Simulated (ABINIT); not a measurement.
# Quasiparticle gap of LiTaO3 (R3c) in ABINIT, part 2 of 3

Wanted: ground state, empty states, screening and self-energy for LiTaO3 (R3c).

ABINIT 10.8.3; LDA and many-body steps on it, plane waves. Known limits of the many-body steps: not at the basis limit; no spin-orbit coupling; coarse k mesh.

So far. Step 2 (Ground state): The gap is indirect, with the least direct gap 0.02 eV higher.

## 3. Bands along the symmetry lines

Level of this step: DFT, LDA, plane waves, norm-conserving pseudopotentials (ABINIT).

The cheap functional maps the bands first; the places of the edges decide which points the dearer methods must see.

run.abi

```
acell 3*1.0 Angstrom
rprim 
  2.576999999999 1.487831643701 4.594333333300
  -2.576999999999 1.487831643701 4.594333333300
  -0.000000000000 -2.975663287402 4.594333333300
ntypat 3
znucl 3 73 8
natom 10
typat 1 1 2 2 3 3 3 3 3 3
xred 
  0.280800000000 0.280800000000 0.280800000000
  0.780800000000 0.780800000000 0.780800000000
  0.000900000000 0.000900000000 0.000900000000
  0.500900000000 0.500900000000 0.500900000000
  0.119270000000 0.363700000000 0.726430000000
  0.726430000000 0.119270000000 0.363700000000
  0.363700000000 0.726430000000 0.119270000000
  0.226430000000 0.863700000000 0.619270000000
  0.863700000000 0.619270000000 0.226430000000
  0.619270000000 0.226430000000 0.863700000000
pp_dirpath "pseudos"
pseudos "Li.upf, Ta.upf, O.upf"
ecut 36
iscf -2
irdden 1
kptopt 0
nkpt 31
kpt 
  0.00000000 0.00000000 0.00000000
  -0.12500000 -0.12500000 -0.12500000
  -0.25000000 -0.25000000 -0.25000000
  -0.37500000 -0.37500000 -0.37500000
  -0.50000000 -0.50000000 -0.50000000
  -0.50000000 -0.43414546 -0.56585454
  -0.50000000 -0.36829091 -0.63170909
  -0.50000000 -0.30243636 -0.69756363
  -0.50000000 -0.23658182 -0.76341818
  -0.23658182 0.23658182 -0.50000000
  -0.17743636 0.17743636 -0.50000000
  -0.11829091 0.11829091 -0.50000000
  -0.05914546 0.05914546 -0.50000000
  0.00000000 0.00000000 -0.50000000
  0.00000000 0.00000000 -0.37500000
  0.00000000 0.00000000 -0.25000000
  0.00000000 0.00000000 -0.12500000
  0.00000000 0.00000000 0.00000000
  0.00000000 0.09207273 -0.09207273
  0.00000000 0.18414546 -0.18414546
  0.00000000 0.27621818 -0.27621818
  -0.00000000 0.36829091 -0.36829091
  -0.36829091 0.00000000 -0.63170909
  -0.40121818 0.00000000 -0.59878182
  -0.43414546 0.00000000 -0.56585454
  -0.46707273 0.00000000 -0.53292727
  -0.50000000 0.00000000 -0.50000000
  -0.37500000 0.00000000 -0.37500000
  -0.25000000 0.00000000 -0.25000000
  -0.12500000 0.00000000 -0.12500000
  0.00000000 0.00000000 0.00000000
istwfk *1
nband 41
nbdbuf 2
tolwfr 1e-08
nstep 40
prtwf 0
prtvol 0
indata_prefix "in"
outdata_prefix "out"
tmpdata_prefix "tmp"
```

On the command line:

```bash
$ OMP_NUM_THREADS=1 mpirun -n 4 abinit run.abi > log
```

Numbers of over 12 decimals in the logs are rounded to 6 here.

Log:

```text
.Version 10.8.3 of ABINIT. v10.8.2 released Aug 2026.

 Symmetries : space group R3 c (#161); Bravais hR (rhombohedral)
[... echo of the input left out ...]
== DATASET  1 ==================================================================
-   mpi_nproc: 4, omp_nthreads: 1 (-1 if OMP is not activated)

--- !DatasetInfo
iteration_state: {dtset: 1, }
dimensions: {natom: 10, nkpt: 31, mband: 41, nsppol: 1, nspinor: 1, nspden: 1, mpw: 7380, }
cutoff_energies: {ecut:  36.0, pawecutdg:  -1.0, }
electrons: {nelect:   6.80000000E+01, charge:   0.00000000E+00, occopt:   1.00000000E+00, tsmear:   1.00000000E-02, }

 Real(R)+Recip(G) space primitive vectors, cartesian coordinates (Bohr,Bohr^-1):
 R(1)=  4.8698242  2.8115943  8.6820317  G(1)=  0.1026731  0.0592783  0.0383935
 R(2)= -4.8698242  2.8115943  8.6820317  G(2)= -0.1026731  0.0592783  0.0383935
 R(3)=  0.0000000 -5.6231887  8.6820317  G(3)=  0.0000000 -0.1185567  0.0383935
 Unit cell volume ucvol=  7.1324472E+02 bohr^3
 Angles (23,13,12)=  5.61709503E+01  5.61709503E+01  5.61709503E+01 degrees

 getcut: wavevector=  0.0000  0.0000  0.0000  ngfft=  60  60  60
         ecut(hartree)=     36.000   => boxcut(ratio)=   2.14780

--- Pseudopotential description ------------------------------------------------
- Li Generated using ONCVPSP code by D. R. Hamann
-  3.00000   3.00000  180309                  znucl, zion, pspdat
12 -1012 1 -1 1944                            pspcod,pspxc,lmax,lloc,mmax
     nproj     2     2     0     0
  pspatm : epsatm=    2.61415252
         --- l  ekb(1:nproj) -->
             0   -4.854561   -1.448487
             1   -2.179236   -0.444438
 pspatm: atomic psp has been read  and splines computed

- Ta Generated using ONCVPSP code by D. R. Hamann
- 73.00000  13.00000  180309                  znucl, zion, pspdat
12 -1012 3 -1 1432                            pspcod,pspxc,lmax,lloc,mmax
     nproj     2     2     2     2
  pspatm : epsatm=   21.65286212
         --- l  ekb(1:nproj) -->
             0   11.831622    1.485322
[...]
pspatm: atomic psp has been read  and splines computed

- O Generated using ONCVPSP code by D. R. Hamann
-  8.00000   6.00000  201201                  znucl, zion, pspdat
12 -1012 2 -1 926                             pspcod,pspxc,lmax,lloc,mmax
     nproj     2     2     1     0
  pspatm : epsatm=    6.27558587
         --- l  ekb(1:nproj) -->
[...]
2   -1.033686
 pspatm: atomic psp has been read  and splines computed

--------------------------------------------------------------------------------

================================================================================
 prteigrs : about to open file out_EIG
 Non-SCF case, kpt    1 (  0.00000  0.00000  0.00000), residuals and eigenvalues=
  3.07E-09  8.40E-09  7.94E-09  5.97E-09  1.60E-09  2.22E-09  2.82E-09  5.10E-09
[...]
2.9603E-01  3.5973E-01  3.5973E-01  3.7960E-01  3.9557E-01

--- !ResultsGS
iteration_state: {dtset: 1, }
comment   : Summary of ground state results
lattice_vectors:
- [  4.8698242,   2.8115943,   8.6820317, ]
- [ -4.8698242,   2.8115943,   8.6820317, ]
- [ -0.0000000,  -5.6231887,   8.6820317, ]
lattice_lengths: [  10.34398,   10.34398,   10.34398, ]
lattice_angles: [ 56.171,  56.171,  56.171, ] # degrees, (23, 13, 12)
lattice_volume:   7.1324472E+02
convergence: {deltae:  0.000E+00, res2:  0.000E+00, residm:  9.972E-09, diffor:  0.000E+00, }
etotal    :  -2.44164345E+02
entropy   :   0.00000000E+00
fermie    :   1.43679842E-01
cartesian_stress_tensor: null
pressure_GPa: null
xred      :
- [  2.8080E-01,   2.8080E-01,   2.8080E-01, Li]
- [  7.8080E-01,   7.8080E-01,   7.8080E-01, Li]
- [  9.0000E-04,   9.0000E-04,   9.0000E-04, Ta]
- [  5.0090E-01,   5.0090E-01,   5.0090E-01, Ta]
- [  1.1927E-01,   3.6370E-01,   7.2643E-01,  O]
- [  7.2643E-01,   1.1927E-01,   3.6370E-01,  O]
- [  3.6370E-01,   7.2643E-01,   1.1927E-01,  O]
- [  2.2643E-01,   8.6370E-01,   6.1927E-01,  O]
- [  8.6370E-01,   6.1927E-01,   2.2643E-01,  O]
- [  6.1927E-01,   2.2643E-01,   8.6370E-01,  O]
cartesian_forces: null
force_length_stats: {min: null, max: null, mean: null, }

 Integrated electronic density in atomic spheres:
 ------------------------------------------------
 Atom  Sphere_radius  Integrated_density
[...]
================================================================================

 ----iterations are completed or convergence reached----

 Mean square residual over all n,k,spin=   51.342E-10; max=  99.723E-10
 reduced coordinates (array xred) for   10 atoms
[...]
0.863700000000      0.619270000000      0.226430000000
       0.619270000000      0.226430000000      0.863700000000

 cartesian coordinates (angstrom) at end:
    1     -0.000000    -0.000000     3.870266
    2      0.000000     0.000000    10.761766
    3     -0.000000    -0.000000     0.012405
[...]
9      0.629896     1.532630     7.853553
   10      1.012349    -1.311821     7.853553
 length scales=  1.889726125908  1.889726125908  1.889726125908 bohr
              =  1.000000000000  1.000000000000  1.000000000000 angstroms
 prteigrs : about to open file out_EIG
 Eigenvalues (hartree) for nkpt=  31  k points:
 kpt#   1, nband= 41, wtk=  1.00000, kpt=  0.0000  0.0000  0.0000 (reduced coord)
[...]
kpt#   2, nband= 41, wtk=  1.00000, kpt= -0.1250 -0.1250 -0.1250 (reduced coord)
[...]
kpt#   3, nband= 41, wtk=  1.00000, kpt= -0.2500 -0.2500 -0.2500 (reduced coord)
[...]
kpt#  30, nband= 41, wtk=  1.00000, kpt= -0.1250  0.0000 -0.1250 (reduced coord)
[...]
0.40534
 kpt#  31, nband= 41, wtk=  1.00000, kpt=  0.0000  0.0000  0.0000 (reduced coord)
[...]
0.06415    0.09527    0.11513    0.11868    0.11868    0.12572    0.12572    0.12960
   0.14291    0.14291    0.28318    0.28318    0.29603    0.35973    0.35973    0.37960
   0.39557

== END DATASET(S) ==============================================================
================================================================================

 -outvars: echo values of variables after computation  --------
            nband          41
             nkpt          31
          spgroup         161
 [... the other variables as echoed above ...]

 Calculation completed.
```

It took 80 s on 4 MPI ranks of Arm Neoverse V1, shared host; peak memory 0.47 GiB; 5.3 min of CPU time.

Numbers from this step:

```
gap                        : 3.798 eV
k of the valence top       : -0.125, -0.125, -0.125
k of the conduction bottom : 0, 0, 0
least direct gap           : 3.817 eV
```

The gap is 3.798 eV, +0.002 eV from the run before at this level.

Electronic bands along the path, in eV, zero at the top of the highest filled band:

```
     point  band 31  band 32  band 33  band 34  band 35  band 36  band 37  band 38
         Γ    -0.49    -0.38    -0.02    -0.02     3.80     3.80     4.15     5.88
   halfway    -0.53    -0.53    -0.02    -0.02     4.42     4.42     4.46     5.98
         T    -0.30    -0.30    -0.30    -0.30     5.17     5.17     5.47     5.47
   halfway    -0.58    -0.58    -0.29    -0.29     4.76     4.76     5.35     5.35
        H2    -0.70    -0.70    -0.31    -0.31     4.37     4.37     5.22     5.22
jump to H0    -0.70    -0.70    -0.31    -0.31     4.37     4.37     5.22     5.22
   halfway    -0.48    -0.48    -0.21    -0.21     4.36     4.36     5.28     5.28
         L    -0.35    -0.35    -0.24    -0.24     4.60     4.60     5.27     5.27
   halfway    -0.41    -0.36    -0.18    -0.07     4.08     4.11     4.53     5.78
         Γ    -0.49    -0.38    -0.02    -0.02     3.80     3.80     4.15     5.88
   halfway    -0.45    -0.35    -0.29    -0.03     4.13     4.40     4.55     5.47
        S0    -0.84    -0.52    -0.44    -0.15     4.00     4.53     5.20     5.26
jump to S2    -0.84    -0.52    -0.44    -0.15     4.00     4.53     5.20     5.26
   halfway    -0.85    -0.65    -0.42    -0.20     3.87     4.52     5.16     5.22
         F    -0.89    -0.58    -0.45    -0.26     3.86     4.51     5.12     5.19
   halfway    -0.58    -0.40    -0.21    -0.10     3.89     4.52     4.71     5.32
         Γ    -0.49    -0.38    -0.02    -0.02     3.80     3.80     4.15     5.88
```

## 4. Empty states on the mesh, 2×2×2 mesh, 114 bands

The sums over transitions need many empty states on a uniform mesh; this step solves for them.

run.abi

```
acell 3*1.0 Angstrom
rprim 
  2.576999999999 1.487831643701 4.594333333300
  -2.576999999999 1.487831643701 4.594333333300
  -0.000000000000 -2.975663287402 4.594333333300
ntypat 3
znucl 3 73 8
natom 10
typat 1 1 2 2 3 3 3 3 3 3
xred 
  0.280800000000 0.280800000000 0.280800000000
  0.780800000000 0.780800000000 0.780800000000
  0.000900000000 0.000900000000 0.000900000000
  0.500900000000 0.500900000000 0.500900000000
  0.119270000000 0.363700000000 0.726430000000
  0.726430000000 0.119270000000 0.363700000000
  0.363700000000 0.726430000000 0.119270000000
  0.226430000000 0.863700000000 0.619270000000
  0.863700000000 0.619270000000 0.226430000000
  0.619270000000 0.226430000000 0.863700000000
pp_dirpath "pseudos"
pseudos "Li.upf, Ta.upf, O.upf"
ecut 36
ngkpt 2 2 2
nshiftk 1
shiftk 0 0 0
kptopt 1
chksymbreak 0
iscf -2
irdden 1
istwfk *1
nband 114
nbdbuf 10
tolwfr 1e-09
nstep 60
prtvol 0
indata_prefix "in"
outdata_prefix "out"
tmpdata_prefix "tmp"
```

Log:

```text
.Version 10.8.3 of ABINIT. v10.8.2 released Aug 2026.

 Symmetries : space group R3 c (#161); Bravais hR (rhombohedral)
[... echo of the input left out ...]
== DATASET  1 ==================================================================
-   mpi_nproc: 4, omp_nthreads: 1 (-1 if OMP is not activated)

--- !DatasetInfo
iteration_state: {dtset: 1, }
dimensions: {natom: 10, nkpt: 4, mband: 114, nsppol: 1, nspinor: 1, nspden: 1, mpw: 7372, }
cutoff_energies: {ecut:  36.0, pawecutdg:  -1.0, }
electrons: {nelect:   6.80000000E+01, charge:   0.00000000E+00, occopt:   1.00000000E+00, tsmear:   1.00000000E-02, }

 Real(R)+Recip(G) space primitive vectors, cartesian coordinates (Bohr,Bohr^-1):
 R(1)=  4.8698242  2.8115943  8.6820317  G(1)=  0.1026731  0.0592783  0.0383935
 R(2)= -4.8698242  2.8115943  8.6820317  G(2)= -0.1026731  0.0592783  0.0383935
 R(3)=  0.0000000 -5.6231887  8.6820317  G(3)=  0.0000000 -0.1185567  0.0383935
 Unit cell volume ucvol=  7.1324472E+02 bohr^3
 Angles (23,13,12)=  5.61709503E+01  5.61709503E+01  5.61709503E+01 degrees

 getcut: wavevector=  0.0000  0.0000  0.0000  ngfft=  60  60  60
         ecut(hartree)=     36.000   => boxcut(ratio)=   2.14780

--- Pseudopotential description ------------------------------------------------
- Li Generated using ONCVPSP code by D. R. Hamann
-  3.00000   3.00000  180309                  znucl, zion, pspdat
12 -1012 1 -1 1944                            pspcod,pspxc,lmax,lloc,mmax
     nproj     2     2     0     0
  pspatm : epsatm=    2.61415252
         --- l  ekb(1:nproj) -->
             0   -4.854561   -1.448487
             1   -2.179236   -0.444438
 pspatm: atomic psp has been read  and splines computed

- Ta Generated using ONCVPSP code by D. R. Hamann
- 73.00000  13.00000  180309                  znucl, zion, pspdat
12 -1012 3 -1 1432                            pspcod,pspxc,lmax,lloc,mmax
     nproj     2     2     2     2
  pspatm : epsatm=   21.65286212
         --- l  ekb(1:nproj) -->
             0   11.831622    1.485322
[...]
pspatm: atomic psp has been read  and splines computed

- O Generated using ONCVPSP code by D. R. Hamann
-  8.00000   6.00000  201201                  znucl, zion, pspdat
12 -1012 2 -1 926                             pspcod,pspxc,lmax,lloc,mmax
     nproj     2     2     1     0
  pspatm : epsatm=    6.27558587
         --- l  ekb(1:nproj) -->
[...]
2   -1.033686
 pspatm: atomic psp has been read  and splines computed

--------------------------------------------------------------------------------

================================================================================
 prteigrs : about to open file out_EIG
 Non-SCF case, kpt    1 (  0.00000  0.00000  0.00000), residuals and eigenvalues=
  7.39E-10  6.16E-10  3.39E-10  2.28E-10  1.22E-10  7.12E-10  6.23E-10  4.75E-10
[...]
6.76E-09  3.55E-05
 -2.3129E+00 -2.3128E+00 -1.3799E+00 -1.3798E+00 -1.0880E+00 -1.0880E+00
 -1.0867E+00 -1.0839E+00 -1.0839E+00 -1.0818E+00 -4.8353E-01 -4.4889E-01
 -4.4889E-01 -4.1204E-01 -4.0625E-01 -4.0625E-01 -3.2400E-02 -2.8949E-02
[...]
1.6026E+00  1.6026E+00  1.6036E+00  1.6075E+00  1.6282E+00  1.6282E+00
  1.6427E+00  1.6427E+00  1.6526E+00  1.6526E+00  1.6526E+00  1.7125E+00
 prteigrs : prtvol=0 or 1, do not print more k-points.

--- !ResultsGS
iteration_state: {dtset: 1, }
comment   : Summary of ground state results
lattice_vectors:
- [  4.8698242,   2.8115943,   8.6820317, ]
- [ -4.8698242,   2.8115943,   8.6820317, ]
- [ -0.0000000,  -5.6231887,   8.6820317, ]
lattice_lengths: [  10.34398,   10.34398,   10.34398, ]
lattice_angles: [ 56.171,  56.171,  56.171, ] # degrees, (23, 13, 12)
lattice_volume:   7.1324472E+02
convergence: {deltae:  0.000E+00, res2:  0.000E+00, residm:  9.919E-10, diffor:  0.000E+00, }
etotal    :  -2.44164345E+02
entropy   :   0.00000000E+00
fermie    :   1.43679842E-01
cartesian_stress_tensor: null
pressure_GPa: null
xred      :
- [  2.8080E-01,   2.8080E-01,   2.8080E-01, Li]
- [  7.8080E-01,   7.8080E-01,   7.8080E-01, Li]
- [  9.0000E-04,   9.0000E-04,   9.0000E-04, Ta]
- [  5.0090E-01,   5.0090E-01,   5.0090E-01, Ta]
- [  1.1927E-01,   3.6370E-01,   7.2643E-01,  O]
- [  7.2643E-01,   1.1927E-01,   3.6370E-01,  O]
- [  3.6370E-01,   7.2643E-01,   1.1927E-01,  O]
- [  2.2643E-01,   8.6370E-01,   6.1927E-01,  O]
- [  8.6370E-01,   6.1927E-01,   2.2643E-01,  O]
- [  6.1927E-01,   2.2643E-01,   8.6370E-01,  O]
cartesian_forces: null
force_length_stats: {min: null, max: null, mean: null, }

 Integrated electronic density in atomic spheres:
 ------------------------------------------------
 Atom  Sphere_radius  Integrated_density
[...]
================================================================================

 ----iterations are completed or convergence reached----

 Mean square residual over all n,k,spin=   44.257E-11; max=  99.191E-11
 reduced coordinates (array xred) for   10 atoms
[...]
0.863700000000      0.619270000000      0.226430000000
       0.619270000000      0.226430000000      0.863700000000

 cartesian coordinates (angstrom) at end:
    1     -0.000000    -0.000000     3.870266
    2      0.000000     0.000000    10.761766
    3     -0.000000    -0.000000     0.012405
[...]
9      0.629896     1.532630     7.853553
   10      1.012349    -1.311821     7.853553
 length scales=  1.889726125908  1.889726125908  1.889726125908 bohr
              =  1.000000000000  1.000000000000  1.000000000000 angstroms
 prteigrs : about to open file out_EIG
 Eigenvalues (hartree) for nkpt=   4  k points:
 kpt#   1, nband=114, wtk=  0.12500, kpt=  0.0000  0.0000  0.0000 (reduced coord)
[...]
1.46769    1.51687    1.51687    1.55231    1.57299    1.57299    1.60258    1.60258
   1.60360    1.60750    1.62817    1.62817    1.64267    1.64267    1.65259    1.65259
   1.65262    1.71253
 prteigrs : prtvol=0 or 1, do not print more k-points.

== END DATASET(S) ==============================================================
================================================================================

 -outvars: echo values of variables after computation  --------
            nband         114
             nkpt           4
          spgroup         161
 [... the other variables as echoed above ...]

 Calculation completed.
```

Run time: 38 s. Hardware: 4 MPI ranks; peak memory 0.41 GiB.

Numbers from this step:

| Quantity | Value |
| --- | --- |
| gap | 3.817 eV |
| k of the valence top | 0, 0, 0 |
| k of the conduction bottom | 0, 0, 0 |
| least direct gap | 3.817 eV |
| k points computed | 4 |
| lowest point of the top converged band, above the valence top | 38.36 eV |

On this mesh the gap is 3.817 eV.

## 5. Screening, 2×2×2 mesh, 104 bands, screening to 106.1 eV

The RPA dielectric matrix is built and inverted for each q.

This step: RPA screening on LDA, plane waves, norm-conserving pseudopotentials.

run.abi, as its differences from that of step 4:

```diff
@@ -28,10 +28,11 @@
 chksymbreak 0
-iscf -2
-irdden 1
 istwfk *1
-nband 114
-nbdbuf 10
-tolwfr 1e-09
-nstep 60
-prtvol 0
+occopt 1
+irdwfk 1
+optdriver 3
+nband 104
+ecuteps 3.9
+inclvkb 2
+awtr 1
+symchi 1
 indata_prefix "in"
```

Log:

```text
.Version 10.8.3 of ABINIT. v10.8.2 released Aug 2026.

 Symmetries : space group R3 c (#161); Bravais hR (rhombohedral)
[... echo of the input left out ...]
== DATASET  1 ==================================================================
-   mpi_nproc: 4, omp_nthreads: 1 (-1 if OMP is not activated)

--- !DatasetInfo
iteration_state: {dtset: 1, }
dimensions: {natom: 10, nkpt: 4, mband: 104, nsppol: 1, nspinor: 1, nspden: 1, mpw: 7372, }
cutoff_energies: {ecut:  36.0, pawecutdg:  -1.0, }
electrons: {nelect:   6.80000000E+01, charge:   0.00000000E+00, occopt:   1.00000000E+00, tsmear:   1.00000000E-02, }

 SCREENING: Calculation of the susceptibility and dielectric matrices

 Based on a program developped by R.W. Godby, V. Olevano, G. Onida, and L. Reining.
 Incorporated in ABINIT by V. Olevano, G.-M. Rignanese, and M. Torrent.
.Using double precision arithmetic ; gwpc =  8

[... cell and pseudopotentials left out ...]
--------------------------------------------------------------------------------

 ==== K-mesh for the wavefunctions ====
 Number of points in the irreducible wedge :     4
[... list of points left out ...]
 Together with  6 symmetry operations and time-reversal symmetry
 yields     8 points in the full Brillouin Zone.

 ==== Q-mesh for the screening function ====
 Number of points in the irreducible wedge :     4
[... list of points left out ...]
 Together with  6 symmetry operations and time-reversal symmetry
 yields     8 points in the full Brillouin Zone.

 setmesh: FFT mesh size selected  =    40x   40x   40
          total number of points  =        64000

 vcoul_init : cutoff-mode = AUXILIARY_FUNCTION
 q-points for optical limit:   1
     1)      0.000010    0.000020    0.000030

- screening: taking advantage of time-reversal symmetry
- Maximum band index for partially occupied states nbvw = 34
- Remaining bands to be divided among processors   nbcw = 70
- Number of bands treated by each node ~17

 Number of electrons calculated from density =   68.0000; Expected =   68.0000
 average of density, n =  0.095339
 r_s =    1.3579
 omega_plasma =   29.7845 [eV]

 calculating chi0 at frequencies [eV] :
  1    0.000000E+00    0.000000E+00
  2    0.000000E+00    2.978453E+01

--------------------------------------------------------------------------------
  q-point number  1        q = ( 0.000000, 0.000000, 0.000000) [r.l.u.]
--------------------------------------------------------------------------------
[... chi0 elements left out ...]
 For q-point:  0.000010 0.000020 0.000030
  dielectric constant =   5.2606
  dielectric constant without local fields =   5.6746

  Average fulfillment of the sum rule on Im[epsilon] for q-point    1 :     45.99  [%]
[... wings left out ...]
  q-point number  2        q = ( 0.500000, 0.000000, 0.000000) [r.l.u.]
--------------------------------------------------------------------------------
[... chi0 elements left out ...]
  Average fulfillment of the sum rule on Im[epsilon] for q-point    2 :     54.49  [%]

 [... 2 further q-points ...]
```

It took 41 s on 4 MPI ranks; peak memory 1.7 GiB; 2.8 min of CPU time.

This step gave:

| Property | Result |
| --- | --- |
| ε∞ with local fields, on this mesh, along the program's q direction | 5.261 |
| the same without local fields | 5.675 |
| plasma frequency | 29.78 eV |
| plane waves in the screening matrix | 277 |

Local fields lower ε∞ by 7 %. On a Γ-centred mesh this coarse the value itself is usually too large, while a short band sum pulls it down.

(Part 2 of 3 ends here.)

[Paths, hosts, dates, memory and timing lines, banners, echoed tables and standing remarks are left out of the program output.]

[Logs are printed without paths, hosts, clocks, repeated set-up lines and the standing remarks that a program may print on its own settings, such as how far it seeks lower states.]

[Runs of the session that timed out or met a known fault of the program may be left out.]

[Hosts, paths, dates, database ids (printed as entryN), source tags and the programs' standing remarks are cut or masked in the printed files.]

[G0W0 gaps are taken among the corrected bands and points alone; a level outside them can change the order at an edge.]

[Where the unnamed code stands beside ABINIT at settings called matched, ABINIT's density can come from a denser mesh and the files from another edition; pairs whose starting gaps differed by over 0.03 eV were left out, so agreement reads better than it is.]
